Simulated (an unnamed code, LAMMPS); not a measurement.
# How settings change the result for liquid dimethylformamide at 298 K (120 atoms)

One fixed geometry of liquid dimethylformamide at 298 K (120 atoms) is solved on a ladder of settings. A setting counts as converged where the r.m.s. difference of forces stays under 1 % of the r.m.s. force.

Program: the unnamed code. Level of theory: Kohn-Sham DFT, PBE+D3(BJ), PAW (set soft_2), plane waves. Results are calculated unless marked as measured.

Most raw output is cut from this account.

## Step 1: Set-up

The cell holds 120 atoms: 30 C, 10 N, 10 O and 70 H. Its edges and angles: a = 10.872 Å, b = 10.872 Å, c = 10.872 Å, α = 90.0°, β = 90.0°, γ = 90.0°. 10 dimethylformamide placed at random, at 0.945 g/cm³; overlaps pushed apart, then 10 ps at 398 K with MMFF94 bonds, angles, torsions, charges and radii (Halgren, J. Comput. Chem. 17, 490 (1996)) in harmonic and 12-6 forms. Snapshot after 20 ps at 298 K and fixed volume. The starting density is a measured one.

Limits known from the start: The network of contacts between molecules at the start is that of the classical potential that made the cell, and needn't be the one that DFT or experiment would give. Sampling is at Γ alone, for a cell whose shortest periodic width is 11 Å.

## Step 2: Making the structure

A classical potential makes the cell, at a small fraction of what the same run would cost in DFT.

This step: classical MD, MMFF94 bonds, angles, torsions, charges and radii (Halgren, J. Comput. Chem. 17, 490 (1996)) in harmonic and 12-6 forms (LAMMPS 22 Jul 2025 - Update 4).

in.lmp reads:

```
# liquid dimethylformamide
units real
atom_style full
boundary p p p
bond_style harmonic
angle_style harmonic
dihedral_style opls
improper_style harmonic
special_bonds lj 0 0 0.5 coul 0 0 0.75
read_data data.lmp
neigh_modify delay 0 every 1 check yes one 4000
comm_modify cutoff 12.0
timestep 0.5
thermo_style custom step time temp pe press density
thermo_modify norm yes
# push overlapping molecules apart
pair_style soft 2.6
pair_coeff * * 0.0
variable a equal ramp(1,60)
fix ad all adapt 1 pair soft a * * v_a
velocity all create 398 17523 mom yes dist gaussian
fix lim all nve/limit 0.03
fix lan all langevin 398 398 50 17524 zero yes
thermo 1000
run 3000 post no
unfix ad
pair_style lj/cut/coul/long 9.0
pair_modify mix arithmetic tail yes
pair_coeff 1 1 0.0678 3.3680   # C
pair_coeff 2 2 0.0721 3.3270   # N
pair_coeff 3 3 0.0678 3.4070   # C
pair_coeff 4 4 0.0763 2.9870   # O
pair_coeff 5 5 0.0216 2.5400   # H
kspace_style pppm 1.0e-4
# [... 17 lines left out ...]
compute msd all msd com yes
thermo 5000
fix md all nvt temp 298 298 100
run 20000 post no
print "== T298: mean square displacement over the hold $(c_msd[4]:%.2f) A^2"
unfix md
uncompute msd
write_dump all custom T298.dump id type xs ys zs modify sort id
```

Started as:

```
$ lmp -in in.lmp -log none -nocite
```

The input also reads data.lmp (atoms, bonds and types; not printed here).

## Step 3: Plane-wave single point

This run is the reference for what follows, at a cutoff of 420 eV.

input.yaml reads:

```yaml
crystal:
  lattice:
    - [10.87167, 0.0, 0.0]
    - [0.0, 10.87167, 0.0]
    - [0.0, 0.0, 10.87167]
  atoms:
    - { symbol: C, position: [0.28628, 0.5125, 0.08488] }
    - { symbol: "N", position: [0.3324, 0.5012, 0.21235] }
    - { symbol: C, position: [0.28287, 0.40045, 0.2925] }
    - { symbol: C, position: [0.42009, 0.57865, 0.25242] }
    - { symbol: O, position: [0.47022, 0.57228, 0.35135] }
    - { symbol: H, position: [0.30345, 0.43104, 0.03523] }
    - { symbol: H, position: [0.1899, 0.51477, 0.08274] }
    - { symbol: H, position: [0.3142, 0.59649, 0.04204] }
    - { symbol: H, position: [0.27052, 0.31864, 0.23965] }
    - { symbol: H, position: [0.34999, 0.37599, 0.36741] }
    - { symbol: H, position: [0.1931, 0.43713, 0.32377] }
    - { symbol: H, position: [0.43102, 0.6615, 0.18798] }
    - { symbol: C, position: [0.49194, 0.8889, 0.36467] }
    - { symbol: "N", position: [0.55437, 0.97184, 0.27948] }
    - { symbol: C, position: [0.584, 0.91817, 0.1587] }
    - { symbol: C, position: [0.53881, 0.09546, 0.28647] }
    - { symbol: O, position: [0.57532, 0.16901, 0.20855] }
    - { symbol: H, position: [0.5428, 0.8034, 0.37171] }
    - { symbol: H, position: [0.49547, 0.93599, 0.4518] }
    - { symbol: H, position: [0.39277, 0.87428, 0.33536] }
    - { symbol: H, position: [0.65755, 0.97033, 0.1147] }
    - { symbol: H, position: [0.61625, 0.82108, 0.17381] }
    - { symbol: H, position: [0.50692, 0.924, 0.09044] }
    - { symbol: H, position: [0.5156, 0.12166, 0.38744] }
    - { symbol: C, position: [0.55446, 0.45333, 0.83584] }
    - { symbol: "N", position: [0.63655, 0.51304, 0.92457] }
    - { symbol: C, position: [0.64924, 0.45181, 0.04422] }
    - { symbol: C, position: [0.67598, 0.62824, 0.91477] }
    - { symbol: O, position: [0.72668, 0.69199, 0.99832] }
    - { symbol: H, position: [0.57821, 0.35632, 0.83958] }
    - { symbol: H, position: [0.45667, 0.47447, 0.86558] }
    - { symbol: H, position: [0.56705, 0.48205, 0.73926] }
    - { symbol: H, position: [0.56097, 0.42528, 0.0845] }
    - { symbol: H, position: [0.71455, 0.37621, 0.03773] }
    - { symbol: H, position: [0.69034, 0.52267, 0.10247] }
    - { symbol: H, position: [0.64988, 0.67357, 0.82982] }
    - { symbol: C, position: [0.99061, 0.86815, 0.89588] }
    - { symbol: "N", position: [0.05459, 0.86578, 0.0155] }
    - { symbol: C, position: [0.98451, 0.82819, 0.12435] }
    - { symbol: C, position: [0.18437, 0.87076, 0.03193] }
    - { symbol: O, position: [0.24022, 0.84872, 0.12658] }
    - { symbol: H, position: [0.97102, 0.77151, 0.87281] }
    - { symbol: H, position: [0.89359, 0.90848, 0.91115] }
    - { symbol: H, position: [0.05719, 0.91153, 0.8318] }
    - { symbol: H, position: [0.90725, 0.89111, 0.13269] }
    - { symbol: H, position: [0.94652, 0.73638, 0.11201] }
    - { symbol: H, position: [0.04063, 0.82213, 0.20864] }
    - { symbol: H, position: [0.22848, 0.89619, 0.93964] }
    - { symbol: C, position: [0.65145, 0.65169, 0.58044] }
    - { symbol: "N", position: [0.72806, 0.7362, 0.51819] }
    - { symbol: C, position: [0.79888, 0.8158, 0.59946] }
    - { symbol: C, position: [0.77841, 0.71361, 0.40534] }
    - { symbol: O, position: [0.87301, 0.75552, 0.36019] }
    - { symbol: H, position: [0.70823, 0.60167, 0.64759] }
    - { symbol: H, position: [0.57537, 0.70098, 0.63336] }
    - { symbol: H, position: [0.60506, 0.59546, 0.51473] }
    - { symbol: H, position: [0.85377, 0.88161, 0.5476] }
    - { symbol: H, position: [0.7449, 0.84931, 0.67652] }
    - { symbol: H, position: [0.86904, 0.7587, 0.64334] }
    - { symbol: H, position: [0.7272, 0.64773, 0.35124] }
    - { symbol: C, position: [0.436, 0.16202, 0.93913] }
    - { symbol: "N", position: [0.45909, 0.10346, 0.81529] }
    - { symbol: C, position: [0.54289, 0.99805, 0.81055] }
    - { symbol: C, position: [0.42574, 0.16969, 0.71468] }
    - { symbol: O, position: [0.45544, 0.14684, 0.60768] }
    - { symbol: H, position: [0.41237, 0.08848, 0.00773] }
    - { symbol: H, position: [0.52118, 0.21505, 0.96358] }
    - { symbol: H, position: [0.3467, 0.21511, 0.93526] }
    - { symbol: H, position: [0.63551, 0.03636, 0.82427] }
    - { symbol: H, position: [0.52416, 0.93502, 0.88399] }
    - { symbol: H, position: [0.53834, 0.95612, 0.7285] }
    - { symbol: H, position: [0.36063, 0.24442, 0.74103] }
    - { symbol: C, position: [0.16201, 0.70255, 0.51106] }
    - { symbol: "N", position: [0.23954, 0.66882, 0.62321] }
    - { symbol: C, position: [0.25196, 0.54375, 0.66037] }
    - { symbol: C, position: [0.30954, 0.76008, 0.67263] }
    - { symbol: O, position: [0.38344, 0.74575, 0.75413] }
    - { symbol: H, position: [0.15808, 0.80115, 0.50465] }
    [... 36 atom lines left out ...]
    - { symbol: H, position: [0.81406, 0.1656, 0.91785] }
    - { symbol: H, position: [0.81158, 0.28386, 0.8207] }
    - { symbol: H, position: [0.07106, 0.35552, 0.79603] }
    - { symbol: H, position: [0.1396, 0.35424, 0.94327] }
    - { symbol: H, position: [0.11591, 0.22025, 0.85375] }
    - { symbol: H, position: [0.85822, 0.22054, 0.0917] }
kpoints:
  mp_grid: { grid: [1, 1, 1] }
hamiltonian:
  xc: pbe
  dispersion: d3bj
scf:
  occupations: { method: fixed }
output:
  forces: true
  stress: true
  populations: true
  dos:
    method: { smearing: { sigma: 0.15 } }
    de: 0.1
    projected: { site_lists: { C: [C], H: [H], "N": ["N"], O: [O] } }
  eigenvalues: true
  write_density: true
  write_potential: true
  volumetric_format: npy
```

Started as:

```
$ dft run input.yaml --threads 4 --pin off --max-ram 8192MiB --backend cpu --events-out ev --progress --plain --runs-dir out
```

The job ended after 17 s (4 threads of Arm Neoverse V1, shared host; peak memory 1.3 GiB).

The program notes that the exchange-correlation potential is rough where the density is thin.

Read from the output:

```yaml
free_energy: -18164.3937 eV
free_energy_per_atom: -151.3699 eV/atom
scf_cycles: 11
pressure: 0.7798 GPa
r_m_s_force_component: 0.873 eV/Å
longest_force: 4.531 eV/Å
fermi_energy: -0.8321 eV
spacing_of_highest_filled_and_lowest_empty_level: 4.127 eV
spilling_of_the_projection: 0.01411
```

The r.m.s. force component of 0.87 eV/Å and the pressure of 0.78 GPa set the scale for the differences below.

## Step 4: Spin polarised

Spin is switched on, but no starting moments are typed.

Changes to input.yaml since step 3:

```diff
@@ -14,2 +14,3 @@
   occupations: { method: fixed }
+  lower_state_search: "off"
 output:
@@ -23,4 +24,3 @@
   eigenvalues: true
-  write_density: true
-  write_potential: true
-  volumetric_format: npy
+magnetization:
+  spin_polarized: true
```

It took 19 s on 4 threads; peak memory 1.5 GiB.

The program notes that spin was on with no starting moments.

Keys that differ from the reference: magnetization.spin_polarized = true and scf.lower_state_search = "off".

Forces differ from the reference by 0.015 meV/Å r.m.s., 0.0017 % of their size. The run ended on the unpolarised solution; from a start without moments that doesn't show that none is preferred.

Numbers from this run:

* free energy: -18164.3937 eV
* free energy per atom: -151.3699 eV/atom
* SCF cycles: 13
* pressure: 0.7798 GPa
* r.m.s. force component: 0.873 eV/Å
* longest force: 4.531 eV/Å
* Fermi energy: -0.8321 eV
* gap (highest filled to lowest empty level): 4.127 eV
* spilling of the projection: 0.01411

Length of the force by element and coordination:

```
element  coordination  atoms  mean length of the force (eV/Å)  spread  least  most
      C           all     30                             1.62    1.09  0.439  4.53
      C             3     10                             1.72    1.04  0.439  3.22
      C             4     20                             1.57    1.11  0.468  4.53
      H           all     70                            0.957   0.643  0.158  3.80
      N           all     10                             2.03   0.874  0.817  3.45
      O           all     10                             1.12   0.733  0.139  2.44
```

Löwdin charges by element and coordination (they lack the spilled electrons, 0.035 e an atom on average):

```
element  coordination  atoms  mean charge (e)  spread   least     most
      C           all     30           -0.131   0.307  -0.381    0.314
      C             3     10            0.304  0.0093   0.286    0.314
      C             4     20           -0.348  0.0144  -0.381   -0.318
      H           all     70            0.192  0.0259   0.131    0.244
      N           all     10           -0.082  0.0128  -0.105  -0.0644
      O           all     10           -0.448  0.0164  -0.476   -0.419
```

Density of states as counts of states in windows of 1 eV (from the Fermi level), total and the larger projections:

```
from (eV)  to (eV)  total up  total down   C p   H s   O p   N p
      -10       -9       0.2         0.2   0.2   0.1   0.0   0.0
       -9       -8       9.5         9.5   6.1   5.4   0.6   1.4
       -8       -7       6.2         6.2   6.0   2.5   0.8   2.2
       -7       -6      16.4        16.4  14.9   6.0   2.9   6.7
       -6       -5       9.7         9.7   8.0   3.6   3.0   3.1
       -5       -4      26.0        26.0  25.0  13.4   8.5   3.0
       -4       -3      21.9        21.9  21.7   9.6   9.3   1.9
       -3       -2       0.0         0.0   0.0   0.0   0.0   0.0
       -2       -1       0.0         0.0   0.0   0.0   0.1   0.0
       -1        0      19.0        19.0   1.8   4.6  20.3  10.2
        0        1       1.0         1.0   0.1   0.3   0.8   0.7
        1        3       0.0         0.0   0.0   0.0   0.0   0.0
        3        4       0.1         0.1   0.0   0.0   0.0   0.0
        4        5      10.6        10.6   9.3   2.5   4.0   2.3
```

With fixed occupations the program's Fermi level is the highest filled level; weight inside the gap is the broadening of levels at its edges.

Between -21 and -10 eV lie 80 more states.

The levels nearest the highest filled one (over half full), pooled over k-points and spins:

```
level less the highest filled one (eV)  occupation
                                -0.180           1
                                -0.180           1
                                -0.110           1
                                -0.110           1
                                     0           1
                                     0           1
                                  4.13           0
                                  4.13           0
                                  4.23           0
                                  4.23           0
                                  4.39           0
                                  4.39           0
```

## Step 5: Cutoff 300 eV

A lower cutoff means fewer plane waves; the question is what that does to the forces. It goes from 420 to 300 eV.

input.yaml, the sections that differ from step 4:

```yaml
scf:
  occupations: { method: fixed }
output:
  forces: true
  stress: true
  populations: true
  dos:
    method: { smearing: { sigma: 0.1 } }
    de: 0.1
    projected: { site_lists: { C: [C], H: [H], "N": ["N"], O: [O] } }
  eigenvalues: true
basis:
  ecutwfc: "300 eV"
# crystal, kpoints, hamiltonian: as in step 4
# magnetization: removed
```

Elapsed: 10 s, on 4 threads; peak memory 0.92 GiB; 38 s of CPU time.

The program notes that the cutoff lies under the one recommended for these potentials.

Forces differ from the reference by 74 meV/Å r.m.s., 8.4 % of their size, far over a tolerance of 1 %; the energy by +113 meV/atom, the pressure by +0.78 GPa and the gap by -0.0077 eV. The setting is coarser than the default on purpose.

## Step 6: Support functions medium

With localised support functions most steps grow linearly with size, though the diagonalisation grows faster unless the density matrix is cut; this run measures error and cost at this size. Besides, the program derives a nominal cutoff of 464 eV for this run, against the reference's 420.

This step: Kohn-Sham DFT, PBE+D3(BJ), PAW (set soft_2), localised support functions (medium) (unnamed code).

input.yaml, the sections that differ from step 5:

```yaml
scf:
  occupations: { method: fixed }
  eigensolver: { kind: { support_functions: { accuracy: medium } } }
  max_iter: 150
output:
  forces: true
  stress: true
  populations: true
  dos:
    method: { smearing: { sigma: 0.15 } }
    de: 0.1
    projected: { site_lists: { C: [C], H: [H], "N": ["N"], O: [O] } }
  eigenvalues: true
# crystal, kpoints, hamiltonian: as in step 5
# basis: removed
```

Run time: 1.9 min. Hardware: 4 threads; peak memory 2.3 GiB.

The program notes that the band table was not solved further than the SCF left it and it switched symmetry off.

Keys that differ from the reference: support_functions.accuracy = "medium" and scf.max_iter = 150.

Forces differ from the reference by 5.6 meV/Å r.m.s., 0.65 % of their size, within a tolerance of 1 %; the energy by -3.7 meV/atom and the pressure by -0.037 GPa. It took 1.9 min and 14 cycles; the reference's time can't be set against it, since the two runs asked for unlike analyses.

## Step 7: Functional RPBE+D3(BJ)

This functional strengthens the gradient correction of exchange, which tends to weaken binding against PBE. Besides, the parameters of the dispersion term change with the functional.

This step: Kohn-Sham DFT, RPBE+D3(BJ), PAW (set soft_2), plane waves (unnamed code).

input.yaml, the sections that differ from step 6:

```yaml
hamiltonian:
  xc: rpbe
  dispersion: d3bj
scf:
  occupations: { method: fixed }
output:
  forces: true
  stress: true
  populations: true
  dos:
    method: { smearing: { sigma: 0.08 } }
    de: 0.1
    projected: { site_lists: { C: [C], H: [H], "N": ["N"], O: [O] } }
  eigenvalues: true
# crystal, kpoints: as in step 6
```

The job ended after 16 s (4 threads; peak memory 1.3 GiB; 60 s of CPU time).

Forces differ from the reference by 72 meV/Å r.m.s., 8.3 % of their size; the pressure by +0.34 GPa and the gap by +0.038 eV.

(Continued in part 2 of 3.)

[Logs are printed without paths, hosts, clocks, repeated set-up lines and the standing remarks that a program may print on its own settings, such as how far it seeks lower states.]

[Hosts, paths, dates, database ids (printed as entryN), source tags and the programs' standing remarks are cut or masked in the printed files.]

[The MMFF94 radii named for the starting cell were scaled by 0.96; in molecules described by MMFF94, hydrogen bound to N, O or S took a small fixed 12-6 site in their place.]
